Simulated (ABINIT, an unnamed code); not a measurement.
# Li2O (Fm-3m): G0W0 with ABINIT, start to end, part 3 of 3

Aim: the G0W0 gap of Li2O (Fm-3m) on LDA, step by step.

ABINIT 10.8.3.22 (patched build); LDA and many-body steps on it, plane waves. Known limits of the many-body steps: not at the basis limit; coarse k mesh.

So far. Step 4 (Empty states on the mesh, 4×4×4 mesh, 85 bands): On this mesh the gap is 4.840 eV. Step 5 (Screening, 4×4×4 mesh, 79 bands, screening to 217.7 eV): Local fields lower ε∞ by 9 %. On a Γ-centred mesh this coarse the value itself is usually too large, while a short band sum pulls it down.

### Step 6. Self-energy, 4×4×4 mesh, 79 bands, screening to 217.7 eV

The self-energy is evaluated for the states that the input lists, and the levels follow from it, in one-shot runs by the linearised quasiparticle equation.

This step: G0W0 on LDA, plane waves, norm-conserving pseudopotentials.

File run.abi:

```
acell 3*1.0 Angstrom
rprim 
  -0.000000000000 2.305000000000 2.305000000000
  2.305000000000 0.000000000000 2.305000000000
  2.305000000000 2.305000000000 -0.000000000000
ntypat 2
znucl 3 8
natom 3
typat 1 1 2
xred 
  0.250000000000 0.250000000000 0.250000000000
  0.750000000000 0.750000000000 0.750000000000
  0.000000000000 0.000000000000 0.000000000000
pp_dirpath "pseudos"
pseudos "Li.upf, O.upf"
ecut 36
ngkpt 4 4 4
nshiftk 1
shiftk 0 0 0
kptopt 1
chksymbreak 0
istwfk *1
occopt 1
irdwfk 1
optdriver 4
nband 79
gwcalctyp 0
ecutsigx 36
symsigma 1
nkptgw 2
kptgw 
  0.0000000000 0.0000000000 0.0000000000
  0.5000000000 0.5000000000 0.0000000000
bdgw 
  4 10
  5 9
ecuteps 8
irdscr 1
ppmodel 1
indata_prefix "in"
outdata_prefix "out"
tmpdata_prefix "tmp"
```

Run with:

```sh
$ abinit run.abi > log
```

Numbers of over 12 decimals in the logs are rounded to 6 here.

Output:

```text
.Version 10.8.3.22 of ABINIT. v10.8.2 released Aug 2026.

 Symmetries : space group Fm -3 m (#225); Bravais cF (face-center cubic)
[... echo of the input left out ...]
== DATASET  1 ==================================================================
-   mpi_nproc: 1, omp_nthreads: -1 (-1 if OMP is not activated)

--- !DatasetInfo
iteration_state: {dtset: 1, }
dimensions: {natom: 3, nkpt: 8, mband: 79, nsppol: 1, nspinor: 1, nspden: 1, mpw: 1724, }
cutoff_energies: {ecut:  36.0, pawecutdg:  -1.0, }
electrons: {nelect:   1.20000000E+01, charge:   0.00000000E+00, occopt:   1.00000000E+00, tsmear:   1.00000000E-02, }

 SIGMA: Calculation of the GW corrections

 Based on a program developped by R.W. Godby, V. Olevano, G. Onida, and L. Reining.
 Incorporated in ABINIT by V. Olevano, G.-M. Rignanese, and M. Torrent.
.Using double precision arithmetic ; gwpc =  8

[... cell and pseudopotentials left out ...]
--------------------------------------------------------------------------------

 ==== K-mesh for the wavefunctions ====
 Number of points in the irreducible wedge :     8
[... list of points left out ...]
 Together with 48 symmetry operations and time-reversal symmetry
 yields    64 points in the full Brillouin Zone.

 ==== Q-mesh for screening function ====
 Number of points in the irreducible wedge :     8
[... list of points left out ...]
 Together with 48 symmetry operations and time-reversal symmetry
 yields    64 points in the full Brillouin Zone.

 vcoul_init : cutoff-mode = AUXILIARY_FUNCTION
 q-points for optical limit:   1
     1)      0.000010    0.000020    0.000030
 setmesh: FFT mesh size selected  =    36x   36x   36
          total number of points  =        46656

 Number of electrons calculated from density =   12.0000; Expected =   12.0000
 average of density, n =  0.072601
 r_s =    1.4870
 omega_plasma =   25.9912 [eV]

 === KS Band Gaps ===
  >>>> For spin  1
   Minimum direct gap =   5.3066 [eV], located at k-point      :   0.0000  0.0000  0.0000
   Fundamental gap    =   4.8404 [eV], Top of valence bands at :   0.0000  0.0000  0.0000
                                       Bottom of conduction at :   0.5000  0.5000  0.0000
 SIGMA fundamental parameters:
 PLASMON POLE MODEL  1
 number of plane-waves for SigmaX                 1687
 number of plane-waves for SigmaC and W            169
 number of plane-waves for wavefunctions          1687
 number of bands                                    79
 number of independent spin polarizations            1
 number of spinorial components                      1
 number of k-points in IBZ                           8
 number of q-points in IBZ                           8
 number of symmetry operations                      48
 number of k-points in BZ                           64
 number of q-points in BZ                           64
 number of frequencies for dSigma/dE                 9
 frequency step for dSigma/dE [eV]                0.25
 number of omega for Sigma on real axis              0
 max omega for Sigma on real axis  [eV]           0.00
 zcut for avoiding poles [eV]                     0.10

 EPSILON^-1 parameters (SCR file):
 dimension of the eps^-1 matrix on file            169
 dimension of the eps^-1 matrix used               169
 number of plane-waves for wavefunctions          1687
 number of bands                                    79
 number of q-points in IBZ                           8
 number of frequencies                               2
 number of real frequencies                          1
 number of imag frequencies                          1

 matrix elements of self-energy operator (all in [eV])

 Perturbative Calculation

--- !SelfEnergy_ee
iteration_state: {dtset: 1, }
kpoint     : [   0.000,    0.000,    0.000, ]
spin       : 1
KS_gap     :    5.307
QP_gap     :    7.883
Delta_QP_KS:    2.577
data: !SigmaeeData |
     Band     E0 <VxcDFT>   SigX SigC(E0)      Z dSigC/dE  Sig(E)    E-E0       E
        4   0.575 -19.074 -24.686   3.902   0.784  -0.275 -20.415  -1.341  -0.766
        5   0.575 -19.074 -24.686   3.902   0.784  -0.275 -20.415  -1.341  -0.766
        6   0.575 -19.074 -24.686   3.902   0.784  -0.275 -20.415  -1.341  -0.766
        7   5.882 -10.964  -6.079  -3.424   0.846  -0.182  -9.729   1.235   7.117
        8  12.234  -9.780  -3.533  -4.033   0.857  -0.167  -7.883   1.897  14.131
        9  12.234  -9.780  -3.533  -4.033   0.857  -0.167  -7.883   1.897  14.131
       10  12.234  -9.780  -3.533  -4.033   0.857  -0.167  -7.883   1.897  14.131

--- !SelfEnergy_ee
iteration_state: {dtset: 1, }
kpoint     : [   0.500,    0.500,    0.000, ]
spin       : 1
KS_gap     :    6.272
QP_gap     :    8.980
Delta_QP_KS:    2.708
data: !SigmaeeData |
     Band     E0 <VxcDFT>   SigX SigC(E0)      Z dSigC/dE  Sig(E)    E-E0       E
        5  -0.856 -17.100 -22.866   3.867   0.782  -0.278 -18.586  -1.485  -2.342
        6  -0.856 -17.100 -22.866   3.867   0.782  -0.278 -18.586  -1.485  -2.342
        7   5.416  -8.711  -3.876  -3.411   0.858  -0.165  -7.489   1.223   6.638
        8  13.891 -12.976  -5.959  -4.522   0.821  -0.217 -10.926   2.050  15.941
        9  13.891 -12.976  -5.959  -4.522   0.821  -0.217 -10.926   2.050  15.941

== END DATASET(S) ==============================================================
================================================================================

 -outvars: echo values of variables after computation  --------
           etotal      0.0000000000E+00
            nband          79
             nkpt           8
          spgroup         225
 [... the other variables as echoed above ...]

 Calculation completed.
```

Numbers from this step:

* G0W0 gap on the points computed: 7.404 eV
* starting gap on the mesh: 4.840 eV
* k of the valence top: 0, 0, 0
* k of the conduction bottom: 0.5, 0.5, 0
* Z at the valence top: 0.784
* Z at the conduction bottom: 0.858
* least direct G0W0 gap on the computed points: 7.883 eV

The gap on the mesh goes from 4.84 eV to 7.40 eV, a correction of +2.56 eV.

Limits: finite bands, cutoff and mesh; coarse k mesh. v1 is the top filled band, c1 the lowest empty one. The levels before and after the correction (eV, zero at the valence-band top of each column):

```tsv
	conduction bottom	valence top
Kohn-Sham	4.84	0.00
G0W0	7.40	0.00
```

```tsv
	level	energy (eV)
Kohn-Sham	Γ v3-v1	0.000
Kohn-Sham	Γ c1	5.306
Kohn-Sham	Γ c2-c4	11.659
Kohn-Sham	(0.5 0.5 0) v2-v1	-1.432
Kohn-Sham	(0.5 0.5 0) c1	4.840
Kohn-Sham	(0.5 0.5 0) c2-c3	13.316
G0W0	Γ v3-v1	0.000
G0W0	Γ c1	7.883
G0W0	Γ c2-c4	14.897
G0W0	(0.5 0.5 0) v2-v1	-1.576
G0W0	(0.5 0.5 0) c1	7.404
G0W0	(0.5 0.5 0) c2-c3	16.707
```

### Step 8. Outcome

- LDA gap: 4.84 eV, indirect
- G0W0 gap on the mesh: 7.40 eV
- GW settings: 4×4×4 mesh, 79 bands, screening to 217.7 eV, Godby-Needs plasmon pole
- known limits: not at the basis limit; coarse k mesh

**Reading.** G0W0 moves the gap on the mesh from 4.84 eV to 7.40 eV (+2.56 eV), with Z of 0.78 and 0.86 at the edges. Local fields lower the RPA ε∞ on this mesh from 3.09 to 2.83; a Γ-centred mesh this coarse tends to raise both, most where the direct gap is narrow, while a short band sum lowers them. Only 2 of the mesh's irreducible points were corrected, so a valley elsewhere could overtake. Bands and cutoff are finite, so the gap is not at the basis limit. The miss can reach some tenths of an eV and take either sign; the mesh is an error of its own. In the G0W0 run levels were corrected at 2 k points alone, so a gap called «on the mesh» is the least over those, and an edge elsewhere would be missed. The 4×4×4 mesh is coarse for this cell, which bears on the long-range parts of exchange and screening.

[Paths, hosts, dates, memory and timing lines, banners, echoed tables and standing remarks are left out of the program output.]

[Logs are printed without paths, hosts, clocks, repeated set-up lines and the standing remarks that a program may print on its own settings, such as how far it seeks lower states.]

[Runs of the session that timed out or met a known fault of the program may be left out.]

[Hosts, paths, dates, database ids (printed as entryN), source tags and the programs' standing remarks are cut or masked in the printed files.]

[G0W0 gaps are taken among the corrected bands and points alone; a level outside them can change the order at an edge.]

[Where the unnamed code stands beside ABINIT at settings called matched, ABINIT's density can come from a denser mesh and the files from another edition; pairs whose starting gaps differed by over 0.03 eV were left out, so agreement reads better than it is.]
